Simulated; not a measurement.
## V_Si (+1) in a 64-atom cell of SiC (F-43m)

How does the lattice of SiC (F-43m) respond to V_Si at charge +1, and which states lie at the filling edge? The model is a cell of 64 host atoms with 1 Si taken out.

Calculated with an electronic-structure code; plane-wave PAW DFT, r2SCAN; relaxation and single points of a defect supercell at fixed charge in a uniform background.

### 1. Set-up

The cell holds 63 atoms: 31 Si and 32 C. Its edges and angles: a = 8.713 Å, b = 8.713 Å, c = 8.713 Å, α = 90.0°, β = 90.0°, γ = 90.0°. It derives from SiC (space group F-43m). Nearest the centre at fractional (0.500, 0.500, 0.500): C31 at 1.89 Å, C46 at 1.89 Å, C53 at 1.89 Å, C8 at 1.89 Å, Si27 at 3.08 Å, Si28 at 3.08 Å, Si19 at 3.08 Å, Si12 at 3.08 Å. The cell carries charge +1.

Structure file:

```xyz
63
Lattice="8.7132 0.0000 0.0000 0.0000 0.0000 -8.7132 0.0000 8.7132 0.0000" Properties=species:S:1:pos:R:3 pbc="T T T"
Si    0.0000    0.0000    0.0000
Si    0.0000    2.1783   -2.1783
Si    2.1783    2.1783    0.0000
Si    2.1783    0.0000   -2.1783
C     1.0891    3.2674   -1.0891
C     1.0891    1.0891   -3.2674
C     3.2674    1.0891   -1.0891
C     3.2674    3.2674   -3.2674
Si    0.0000    4.3566    0.0000
Si    0.0000    6.5349   -2.1783
Si    2.1783    6.5349    0.0000
Si    2.1783    4.3566   -2.1783
C     1.0891    7.6240   -1.0891
C     1.0891    5.4457   -3.2674
C     3.2674    5.4457   -1.0891
C     3.2674    7.6240   -3.2674
Si    0.0000    0.0000   -4.3566
Si    0.0000    2.1783   -6.5349
Si    2.1783    2.1783   -4.3566
Si    2.1783    0.0000   -6.5349
C     1.0891    3.2674   -5.4457
C     1.0891    1.0891   -7.6240
C     3.2674    1.0891   -5.4457
C     3.2674    3.2674   -7.6240
Si    0.0000    4.3566   -4.3566
Si    0.0000    6.5349   -6.5349
Si    2.1783    6.5349   -4.3566
Si    2.1783    4.3566   -6.5349
C     1.0891    7.6240   -5.4457
C     1.0891    5.4457   -7.6240
C     3.2674    5.4457   -5.4457
C     3.2674    7.6240   -7.6240
Si    4.3566    0.0000    0.0000
Si    4.3566    2.1783   -2.1783
Si    6.5349    2.1783    0.0000
Si    6.5349    0.0000   -2.1783
C     5.4457    3.2674   -1.0891
C     5.4457    1.0891   -3.2674
C     7.6240    1.0891   -1.0891
C     7.6240    3.2674   -3.2674
Si    4.3566    4.3566    0.0000
Si    4.3566    6.5349   -2.1783
Si    6.5349    6.5349    0.0000
Si    6.5349    4.3566   -2.1783
C     5.4457    7.6240   -1.0891
C     5.4457    5.4457   -3.2674
C     7.6240    5.4457   -1.0891
C     7.6240    7.6240   -3.2674
Si    4.3566    0.0000   -4.3566
Si    4.3566    2.1783   -6.5349
Si    6.5349    2.1783   -4.3566
Si    6.5349    0.0000   -6.5349
C     5.4457    3.2674   -5.4457
C     5.4457    1.0891   -7.6240
C     7.6240    1.0891   -5.4457
C     7.6240    3.2674   -7.6240
Si    4.3566    6.5349   -6.5349
Si    6.5349    6.5349   -4.3566
Si    6.5349    4.3566   -6.5349
C     5.4457    7.6240   -5.4457
C     5.4457    5.4457   -7.6240
C     7.6240    5.4457   -5.4457
C     7.6240    7.6240   -7.6240
```

Screening for the image-charge correction: ε∞ = 7.06, ε0 = 10.43, computed on the host (DFPT, PBEsol, on the r2SCAN cell), and a cell off the functional's own equilibrium shifts the ionic part.

The cell's shortest repeat is 8.7 Å.

Spin is on, and the cell's moment is fixed at 3 μB.

### 2. Geometry, r2SCAN

Random displacements of about 0.05 Å break the site symmetry at the start, so that the relaxation can reach a distorted minimum if there is one. Forces are taken at one point at (¼, ¼, ¼). The cell holds 1 electron fewer than the neutral one, with a uniform background that keeps it neutral on the whole. The moment is locked at 3 μB to get this spin state; other moments, where tried, are runs of their own.

qp1_M3.relax/input.yaml

```yaml
crystal:
  lattice:
    - [4.35659249, 0.0, 0.0]
    - [0.0, 0.0, -4.35659249]
    - [0.0, 4.35659249, 0.0]
  atoms:
    - { symbol: Si, position: [0.0, 0.0, 0.0] }
    - { symbol: Si, position: [0.0, 0.5, 0.5] }
    - { symbol: Si, position: [0.5, 0.0, 0.5] }
    - { symbol: Si, position: [0.5, 0.5, 0.0] }
    - { symbol: C, position: [0.25, 0.25, 0.75] }
    - { symbol: C, position: [0.25, 0.75, 0.25] }
    - { symbol: C, position: [0.75, 0.25, 0.25] }
    - { symbol: C, position: [0.75, 0.75, 0.75] }
  supercell: [2, 2, 2]
  defects: [{ vacancy: 56 }]
total_charge: 1
basis:
  ecutwfc: 500
  xc_grid: 2
hamiltonian:
  xc: r2scan
  pseudopotentials: { kind: paw, paw: { folder: soft_1 } }
kpoints:
  mp_grid: { grid: [1, 1, 1], shift: [0.25, 0.25, 0.25] }
magnetization:
  spin_polarized: true
  initial_magnetization: 3
  spin_locking: { lock_magnetization: hard }
scf:
  occupations: { method: fixed }
  max_iter: 100
output:
  forces: true
  charged_corrections: { epsilon: 7.06, static_epsilon: 10.43 }
relax:
  f_tol: 0.02
  max_steps: 80
  random_displacement: { amplitude: 0.05, seed: 4999 }
checkpoint:
  write: "../qp1_M3.relax.run"
  compress: false
  write_wavefunctions: true
  write_every: 100000
```

Started as:

```console
$ dft run input.yaml --threads 8 --pin off --max-ram 15073MiB --backend cpu --events-out ev --progress --plain --runs-dir out
```

Numbers of over 12 decimals in the logs are rounded to 6 here.

The program printed:

```text
[... repeated set-up lines and file paths are left out, and long positions are rounded to six places ...]
Warning: This run holds its total moment fixed (magnetization.spin_locking.lock_magnetization: hard) and mixes its density by anderson or broyden (scf.mixing.algorithm, typed or taken by auto). [...]
Engine: dft, aarch64-unknown-linux-gnu
Pseudopotentials: kind: paw
Pseudopotential: Si, paw, valence charge 4, recommended cutoff 500 eV (meta_gga), soft_1/Si.paw
Pseudopotential: C, paw, valence charge 4, recommended cutoff 500 eV (meta_gga), soft_1/C.paw
Functional definition: r2SCAN
  parameter k0 = 0.174
  parameter k1 = 0.065
  parameter a1 = 4.9479
  exchange = r2scan_x(k0 = k0, k1 = k1, a1 = a1)
  correlation = r2scan_c
Crystal: 63 atoms, lattice volume = 661.501 Å³
Basis set: ecut = 500 eV, 16831 PW (Γ), exchange–correlation on 128×128×128 points (8 copies of the dense FFT grid, shifted against one another)
Bands: 190, of which v1, the nominal top of the filled ones, is band 126 counted from 1 (125 counted from 0)
Symmetry: 1 space group operations
k-points: 1
Non-local potential: Si, projectors of the file, l = 0: 2, l = 1: 2, l = 2: 1
Non-local potential: C, projectors of the file, l = 0: 2, l = 1: 2, l = 2: 1
PAW form: soft (Blöchl's): semilocal exchange-correlation on the pseudo side does not see the compensation charge
PAW frozen core: Si, regenerated for the run's functional (the file was generated under x = pbe(κ = 0.804, μ = 0.219515), c = pbe(β = 0.066725))
PAW frozen core: C, regenerated for the run's functional (the file was generated under x = pbe(κ = 0.804, μ = 0.219515), c = pbe(β = 0.066725))
PAW one-centre angular grid: Si, 302 points (default); XC on 160 Gauss nodes
PAW one-centre angular grid: C, 302 points (default); XC on 219 of its mesh's 2255 points in the sphere
Initial density: superposition of atomic densities (chi_scale 0.1, normalization cell)
Starting moments: Σ|m| = 3 μB on 63 of 63 sites
Initial wavefunctions: pseudopotential atomic-orbital guess
Functional: x = r2scan, c = r2scan; τ floored in thin density (d = 2e-4 eV/Å³)
SCF iter   1: F=—  HF=-27922.343469 eV  |F-HF|=—  |Δ(HF+E_count)|=         —  Δρ=7.21e-2 (↑7.21e-2 ↓7.09e-2)  dr2=1.64e2  dr2_τ=4.20e0  dr2_m=4.85e-1  M=3.000 μB ∫|m|=3.006 μB  β_m=1.20  ethr=3.10e-3  ⟨swp⟩=5.0  Hψ=1316  notcnv=0  defer=118
preconditioner: auto → Resta (q_TF=auto, 2.321 Å⁻¹)  ε∞=3.8  [insulator: Δε(μ)=0.092 eV  Ē_g=13.560 eV  n_scr=146 (ndim 8)  ℏωp=22.9 eV  f_vac=0.000  ε∞_Penn≈3.8]
spin=Collinear: Resta preconditioning applied to the charge; magnetization (m = ρ↑ − ρ↓) channel mixes plain (no charge-response kernel on spin).
SCF iter   2: F=—  HF=-27891.067419 eV  |F-HF|=—  |Δ(HF+E_count)|=    3.13e1  Δρ=4.17e-2 (↑4.17e-2 ↓4.14e-2)  dr2=5.39e1  dr2_τ=2.29e-1  dr2_m=2.73e-2  M=3.000 μB ∫|m|=3.341 μB  β_m=1.20  ethr=3.10e-3  ⟨swp⟩=3.0  Hψ=661  notcnv=0  defer=123  κ⁻¹=1.0e0(r=1)
SCF iter   3: F=—  HF=-27881.071594 eV  |F-HF|=—  |Δ(HF+E_count)|=    1.00e1  Δρ=1.62e-2 (↑1.61e-2 ↓1.62e-2)  dr2=5.10e0  dr2_τ=3.98e-2  dr2_m=2.41e-2  M=3.000 μB ∫|m|=3.752 μB  β_m=1.20  ethr=3.10e-3  ⟨swp⟩=3.0  Hψ=593  notcnv=0  defer=123  κ⁻¹=8.3e-2(r=2)
SCF iter   4: F=—  HF=-27881.589490 eV  |F-HF|=—  |Δ(HF+E_count)|=   5.18e-1  Δρ=1.09e-2 (↑1.09e-2 ↓1.06e-2)  dr2=1.75e0  dr2_τ=1.33e-2  dr2_m=2.27e-2  M=3.000 μB ∫|m|=4.090 μB  β_m=1.20  ethr=2.03e-3  ⟨swp⟩=3.0  Hψ=530  notcnv=0  defer=124  κ⁻¹=1.0e-2(r=3)
SCF iter   5: F=—  HF=-27881.904130 eV  |F-HF|=—  |Δ(HF+E_count)|=   3.15e-1  Δρ=5.06e-3 (↑4.92e-3 ↓5.06e-3)  dr2=4.01e-1  dr2_τ=4.08e-3  dr2_m=2.76e-3  M=3.000 μB ∫|m|=4.492 μB  β_m=1.20  ethr=6.98e-4  ⟨swp⟩=3.0  Hψ=467  notcnv=0  defer=124  κ⁻¹=4.8e-3(r=4)
SCF iter   6: F=—  HF=-27881.968687 eV  |F-HF|=—  |Δ(HF+E_count)|=   6.46e-2  Δρ=1.60e-3 (↑1.60e-3 ↓1.44e-3)  dr2=3.79e-2  dr2_τ=5.78e-4  dr2_m=6.06e-3  M=3.000 μB ∫|m|=4.684 μB  β_m=1.20  ethr=1.60e-4  ⟨swp⟩=3.0  Hψ=530  notcnv=0  defer=125  κ⁻¹=3.5e-4(r=5)
SCF iter   7: F=—  HF=-27882.001081 eV  |F-HF|=—  |Δ(HF+E_count)|=   3.24e-2  Δρ=6.40e-4 (↑6.40e-4 ↓6.05e-4)  dr2=6.20e-3  dr2_τ=6.57e-5  dr2_m=2.39e-4  M=3.000 μB ∫|m|=4.596 μB  β_m=1.20  ethr=1.51e-5  ⟨swp⟩=4.0  Hψ=521  notcnv=0  defer=125  κ⁻¹=9.8e-5(r=6)
SCF iter   8: F=—  HF=-27882.003881 eV  |F-HF|=—  |Δ(HF+E_count)|=   2.80e-3  Δρ=4.17e-4 (↑4.12e-4 ↓4.17e-4)  dr2=2.60e-3  dr2_τ=2.05e-5  dr2_m=1.79e-5  M=3.000 μB ∫|m|=4.585 μB  β_m=1.20  ethr=2.47e-6  ⟨swp⟩=2.5  Hψ=581  notcnv=0  defer=125  κ⁻¹=1.3e-5(r=7)
SCF iter   9: F=—  HF=-27882.004819 eV  |F-HF|=—  |Δ(HF+E_count)|=   9.38e-4  Δρ=1.82e-4 (↑1.72e-4 ↓1.82e-4)  dr2=4.68e-4  dr2_τ=4.64e-6  dr2_m=1.26e-5  M=3.000 μB ∫|m|=4.574 μB  β_m=1.20  ethr=1.03e-6  ⟨swp⟩=2.0  Hψ=474  notcnv=0  defer=125  κ⁻¹=3.1e-6(r=8)
SCF iter  10: F=—  HF=-27882.005060 eV  |F-HF|=—  |Δ(HF+E_count)|=   2.41e-4  Δρ=5.85e-5 (↑5.46e-5 ↓5.85e-5)  dr2=6.36e-5  dr2_τ=5.98e-7  dr2_m=1.84e-6  M=3.000 μB ∫|m|=4.576 μB  β_m=1.20  ethr=1.86e-7  ⟨swp⟩=2.0  Hψ=475  notcnv=0  defer=125  κ⁻¹=1.3e-6(r=8)
SCF iter  11: F=—  HF=-27882.005089 eV  |F-HF|=—  |Δ(HF+E_count)|=   2.93e-5  Δρ=2.56e-5 (↑2.56e-5 ↓2.42e-5)  dr2=1.28e-5  dr2_τ=7.83e-8  dr2_m=3.83e-7  M=3.000 μB ∫|m|=4.576 μB  β_m=1.20  ethr=2.54e-8  ⟨swp⟩=2.0  Hψ=465  notcnv=0  defer=125  κ⁻¹=4.9e-6(r=8)
SCF iter  12: F=-27882.005097 eV  HF=-27882.005096 eV  |F-HF|=4.80e-7  |Δ(HF+E_count)|=   6.62e-6  Δρ=1.23e-5 (↑1.17e-5 ↓1.23e-5)  dr2=3.03e-6  dr2_τ=2.45e-8  dr2_m=4.88e-8  M=3.000 μB ∫|m|=4.577 μB  ethr=3.98e-9  ⟨swp⟩=4.0  Hψ=909  notcnv=0
SCF 1 converged in 12 iterations: F = -27882.005097 eV  dr2 = 3.03e-6
  greatest PAW one-centre occupation: 0.706 electrons in one spin orbital (limit 2), on the C atom at site 7 (counted from 0), in its partial waves of l = 0
relax step   1: F+E_penalty+E_count = -27882.00509652 eV  Δ(F+E_penalty+E_count) = +0.000e0 eV  max|allowed force component| = 2.527e0 eV/Å  Δτ_max = 0.0000 Å  (12 SCF iters, dr2 threshold 1.00e-5 eV, accepted)
[... the SCF cycles and remarks between the steps are left out from here to the last step ...]
relax step   2: F+E_penalty+E_count = -27884.10907142 eV  Δ(F+E_penalty+E_count) = -2.104e0 eV  max|allowed force component| = 1.361e0 eV/Å  Δτ_max = 0.1963 Å  (8 SCF iters, dr2 threshold 1.00e-4 eV, accepted)
relax step   3: F+E_penalty+E_count = -27884.68898204 eV  Δ(F+E_penalty+E_count) = -5.799e-1 eV  max|allowed force component| = 1.486e-1 eV/Å  Δτ_max = 0.0575 Å  (7 SCF iters, dr2 threshold 1.00e-4 eV, accepted)
[...]
relax step   9: F+E_penalty+E_count = -27884.71485497 eV  Δ(F+E_penalty+E_count) = +8.167e-3 eV  max|allowed force component| = 1.457e-1 eV/Å  Δτ_max = 0.0084 Å  (7 SCF iters, dr2 threshold 7.81e-7 eV, rejected (line search))
relax step  10: F+E_penalty+E_count = -27884.72398808 eV  Δ(F+E_penalty+E_count) = -9.665e-4 eV  max|allowed force component| = 5.686e-3 eV/Å  Δτ_max = 0.0023 Å  (8 SCF iters, accepted)
SCF iter   1: F=—  HF=-27884.723641 eV  |F-HF|=—  |Δ(HF+E_count)|=         —  Δρ=3.15e-5 (↑2.59e-5 ↓3.15e-5)  dr2=1.99e-5  dr2_τ=2.71e-6  dr2_m=4.96e-7  M=3.000 μB ∫|m|=4.632 μB  β_m=1.20  ethr=1.12e-7  ⟨swp⟩=4.0  Hψ=692  notcnv=0  defer=121
SCF iter   2: F=—  HF=-27884.723985 eV  |F-HF|=—  |Δ(HF+E_count)|=   3.44e-4  Δρ=2.19e-5 (↑1.95e-5 ↓2.19e-5)  dr2=1.02e-5  dr2_τ=1.73e-8  dr2_m=5.37e-8  M=3.000 μB ∫|m|=4.632 μB  β_m=1.20  ethr=7.92e-9  ⟨swp⟩=3.0  Hψ=636  notcnv=0  defer=118  κ⁻¹=1.0e0(r=1)
SCF iter   3: F=—  HF=-27884.723983 eV  |F-HF|=—  |Δ(HF+E_count)|=   1.90e-6  Δρ=1.07e-5 (↑1.07e-5 ↓1.01e-5)  dr2=2.34e-6  dr2_τ=5.43e-9  dr2_m=4.72e-9  M=3.000 μB ∫|m|=4.632 μB  β_m=1.20  ethr=4.08e-9  ⟨swp⟩=3.0  Hψ=510  notcnv=0  defer=118  κ⁻¹=2.2e-1(r=2)
SCF iter   4: F=—  HF=-27884.723983 eV  |F-HF|=—  |Δ(HF+E_count)|=   3.10e-7  Δρ=4.25e-6 (↑4.25e-6 ↓3.22e-6)  dr2=2.92e-7  dr2_τ=1.83e-9  dr2_m=8.24e-9  M=3.000 μB ∫|m|=4.632 μB  β_m=1.20  ethr=9.34e-10  ⟨swp⟩=3.0  Hψ=510  notcnv=0  defer=118  κ⁻¹=2.4e-2(r=3)
SCF iter   5: F=-27884.723983 eV  HF=-27884.723983 eV  |F-HF|=7.43e-9  |Δ(HF+E_count)|=   5.63e-8  Δρ=1.63e-6 (↑1.52e-6 ↓1.63e-6)  dr2=5.03e-8  dr2_τ=2.61e-10  dr2_m=6.77e-10  M=3.000 μB ∫|m|=4.632 μB  ethr=3.98e-11  ⟨swp⟩=4.0  Hψ=1075  notcnv=0
SCF 11 converged in 5 iterations: F = -27884.723983 eV  dr2 = 5.03e-8
relax step  11: F+E_penalty+E_count = -27884.72398313 eV  Δ(F+E_penalty+E_count) = +4.959e-6 eV  max|allowed force component| = 6.855e-3 eV/Å  Δτ_max = 0.0005 Å  (5 SCF iters, accepted)
NSCF: frozen V_eff on 1 k-points
the band table was solved once a step of the walk had ended and its energy, with any forces and stress, was formed, with the checks that follow a solve (2208 applications of the Hamiltonian). They found nothing against the state; [...]
iter 1 solved again at ethr=2.00e-11 eV; its pass at ethr=3.10e-3 eV (dr2=5.03e-8 eV) is discarded
SCF iter   1: F=—  HF=-27884.723983 eV  |F-HF|=—  |Δ(HF+E_count)|=         —  Δρ=1.63e-6 (↑1.52e-6 ↓1.63e-6)  dr2=5.03e-8  dr2_τ=2.61e-10  dr2_m=6.75e-10  M=3.000 μB ∫|m|=4.632 μB  β_m=1.20  ethr=2.00e-11  ⟨swp⟩=1.0  Hψ=1058  notcnv=0
SCF iter   2: F=-27884.723983 eV  HF=-27884.723983 eV  |F-HF|=7.18e-9  |Δ(HF+E_count)|=   8.14e-9  Δρ=1.18e-6 (↑1.15e-6 ↓1.18e-6)  dr2=2.66e-8  dr2_τ=1.16e-10  dr2_m=7.72e-11  M=3.000 μB ∫|m|=4.632 μB  ethr=2.00e-11  ⟨swp⟩=3.0  Hψ=804  notcnv=0
SCF 12 converged in 2 iterations: F = -27884.723983 eV  dr2 = 2.66e-8
NSCF: frozen V_eff on 1 k-points
the band table was solved once a step of the walk had ended and its energy, with any forces and stress, was formed, with the checks that follow a solve (1367 applications of the Hamiltonian). They found nothing against the state; [...]
SCF converged after 2 iterations
Stability not checked: this state was not tested for a lower state beside it, because the mixer in use, unlike msr1, does not test its closes by its own steps (another_mixer; see scf.mixing.algorithm and scf.lower_state_search)
Magnetization: 3.0000 μB (127.0000 up, 124.0000 down)
Absolute magnetization: 4.6444 μB (∫|ρ↑−ρ↓|, with the PAW one-centre terms)
Spin contamination: 0.5723 ħ² per cell (⟨S²⟩ above its minimum at these occupations)
Per-site moments (μB) at R_I (Å): [(0.000566218, 0.776365), (0.000176907, 0.776016), (0.000375188, 0.775882), [... 60 left out ...]
Free energy (F): -27884.723983 eV
Harris-Foulkes:  -27884.723983 eV  (|F-HF|=7.18e-9)
Internal energy: -27884.723983 eV  (E = F + TS)
E sigma→0 (E₀):  -27884.723983 eV
Fermi energy:    8.991966 (↑ 9.138903, ↓ 8.715642) eV
--- Per-component energies (eV) ---
  E_band       = 713.820842
  E_kinetic    = 4207.760991
  E_local      = -3277.284495  (includes V_loc(G=0)·N_el)
  E_nonlocal   = 1389.724550
  E_hartree    = 1106.682359
  E_xc         = -3176.499464
  E_vxc        = -3694.268151  (∫ρ·V_xc dr)
  E_paw        = -19318.160520  (= ΣΔE_a)
  E_vpaw       = -297.501711  (= ΣTr[D̂ρ^β])
  E_aug_tail   = 0.000450  (compensation charges beyond the density's cutoff)
  E_vtau       = 172.024409  (kinetic-family band-sum trace: ∫τ·v_τ [+ j·A + Jᵃ·Aᵃ] dr)
  E_ewald      = -8813.785664
  E_core_change = -3.162190  (= ΣΔE_core)
  E_smearing   = -0.000000  (= −TS)
  E_closure    = -0.000000  (closes the sum)
  E_deformation_potential = 17.698271  (in the stress; not in F)
  Σ components = -27884.723983   (vs F -27884.723983, Δ=0.00e0)
--- Forces (eV/Å), atoms counted from 1 ---
  atom   1  Si     0.00031310     0.00000594    -0.00043938
  atom   2  Si    -0.00228639    -0.00014602    -0.00164176
  [... 5 atoms left out ...]
  atom   8  C      0.00235112    -0.00005083     0.00243919
  [... 3 atoms left out ...]
  atom  12  Si    -0.00316567     0.00148800    -0.00284052
  [... 6 atoms left out ...]
  atom  19  Si    -0.00361556    -0.00058157    -0.00122273
  [... 7 atoms left out ...]
  atom  27  Si     0.00132800    -0.00048093    -0.00079026
  atom  28  Si     0.00169450     0.00186238    -0.00167146
  [... 2 atoms left out ...]
  atom  31  C      0.00262693     0.00165755    -0.00128478
  [... 12 atoms left out ...]
  atom  44  Si    -0.00395333    -0.00096477    -0.00296414
  [... 1 atom left out ...]
  atom  46  C      0.00012886     0.00144512     0.00092479
  [... 3 atoms left out ...]
  atom  50  Si     0.00317842     0.00119653    -0.00228242
  [... 2 atoms left out ...]
  atom  53  C      0.00170235     0.00032130     0.00009576
  [... 10 atoms left out ...]
  max |Σ_I F_I| component: 7.41e-3 eV/Å
--- Charged-cell corrections in eV (Makov–Payne, q = +1.000 e, ε = 10.430) ---
  F (periodic)     = -27884.723983  (uncorrected; the corrections below are reported, never added to it)
  E_corr1          = +0.224784  (monopole, q²α_M/2εL)
  F Makov-Payne    = -27884.499199  (F + E_corr1; no measured alignment; for a localised charge, not one spread in a band: unchecked)
  no potential alignment in this run, which stands beside a crystal: run the host's input off dft write-host-input, and read the two finished runs by dft place-levels (neither reads a slab, a wire or a sheet, whose cell leaves a vacuum)
--- Band table (eV) ---
  k-point 0 ↑: bands = ["-6.8349", "-6.0680", "-6.0471", "-5.9153", [... 182 left out ...] "17.7654", "17.7693", "17.8044", "17.8201"]
  k-point 0 ↓: bands = ["-6.7779", "-6.0243", "-5.9923", "-5.8271", [... 182 left out ...] "17.8025", "17.8126", "17.8209", "17.8800"]
--- Relaxed structure (11 steps of the walk, 10 accepted, 0 SCFs on fresh bases) ---
  F+E_penalty+E_count = -27884.72398313 eV   max|allowed force component| = 6.855e-3 eV/Å
  atoms:
    - { symbol: Si, position: [0.000117, 0.000185, -0.000753] }
    - { symbol: Si, position: [6.83810002845592e-5, 0.249844, 0.248902] }
    [... 5 atoms left out ...]
    - { symbol: C, position: [0.360306, 0.362001, 0.361016] }
    [... 3 atoms left out ...]
    - { symbol: Si, position: [0.249123, 0.249136, 0.500564] }
    [... 6 atoms left out ...]
    - { symbol: Si, position: [0.249114, 0.501521, 0.248189] }
    [... 7 atoms left out ...]
    - { symbol: Si, position: [0.250025, 0.497247, 0.749131] }
    - { symbol: Si, position: [0.250030, 0.750064, 0.496308] }
    [... 2 atoms left out ...]
    - { symbol: C, position: [0.362500, 0.637345, 0.636409] }
    [... 12 atoms left out ...]
    - { symbol: Si, position: [0.750221, 0.249936, 0.497851] }
    [... 1 atom left out ...]
    - { symbol: C, position: [0.637369, 0.362781, 0.638005] }
    [... 3 atoms left out ...]
    - { symbol: Si, position: [0.497987, 0.750668, 0.248703] }
    [... 2 atoms left out ...]
    - { symbol: C, position: [0.637365, 0.638977, 0.361813] }
    [... 10 atoms left out ...]
```

The job ended after 3.5 min (8 threads of Arm Neoverse N1, shared host; peak memory 2.1 GiB).

The steps of the relaxation:

```csv
step,energy less that of the first step (eV),largest force component (eV/Å)
1,0.0000,2.5273
2,-2.1040,1.3605
3,-2.6839,0.1486
4,-2.6869,0.2074
5,-2.6975,0.0916
6,-2.7085,0.1013
7,-2.7146,0.0696
8,-2.7179,0.0441
9,-2.7098,0.1457
10,-2.7189,0.0057
11,-2.7189,0.0069
```

Relaxation step 9 was tried and not accepted.

The atoms that moved most (Å, from the sites as typed, ahead of the random displacement, the mean shift of all atoms taken out):

```csv
atom,dx,dy,dz,length
C8,-0.127,-0.116,0.115,0.207
C53,0.109,-0.109,-0.120,0.195
C46,0.109,0.119,0.109,0.195
C31,-0.108,0.106,-0.105,0.184
Si27,0.002,-0.001,0.026,0.026
Si28,0.002,-0.026,0.002,0.026
Si57,0.024,0.002,-0.001,0.025
Si34,0.018,-0.005,0.005,0.020
```

The largest force component ends at 0.0069 eV/Å, within the tolerance of 0.02 eV/Å. The energy fell by 2.72 eV, counted from the randomly displaced start.

The atoms nearest to the centre after the run:

```csv
atom,distance (Å)
C31,2.069
C46,2.076
C53,2.085
C8,2.096
Si27,3.075
Si57,3.080
Si28,3.081
Si42,3.081
Si44,3.082
Si58,3.087
Si51,3.088
Si34,3.090
Si12,3.091
Si50,3.093
Si59,3.093
Si19,3.097
```

(Continued in part 2 of 2.)

[Logs are printed without paths, hosts, clocks, repeated set-up lines and the standing remarks that a program may print on its own settings, such as how far it seeks lower states.]

[Hosts, paths, dates, database ids (printed as entryN), source tags and the programs' standing remarks are cut or masked in the printed files.]

[A defect's name tells the site on which it was built; relaxed atoms can leave that site.]

[For some hosts the program warned that the k-mesh of the response run may be too coarse for force constants and the static dielectric constant; such warnings are not shown here.]
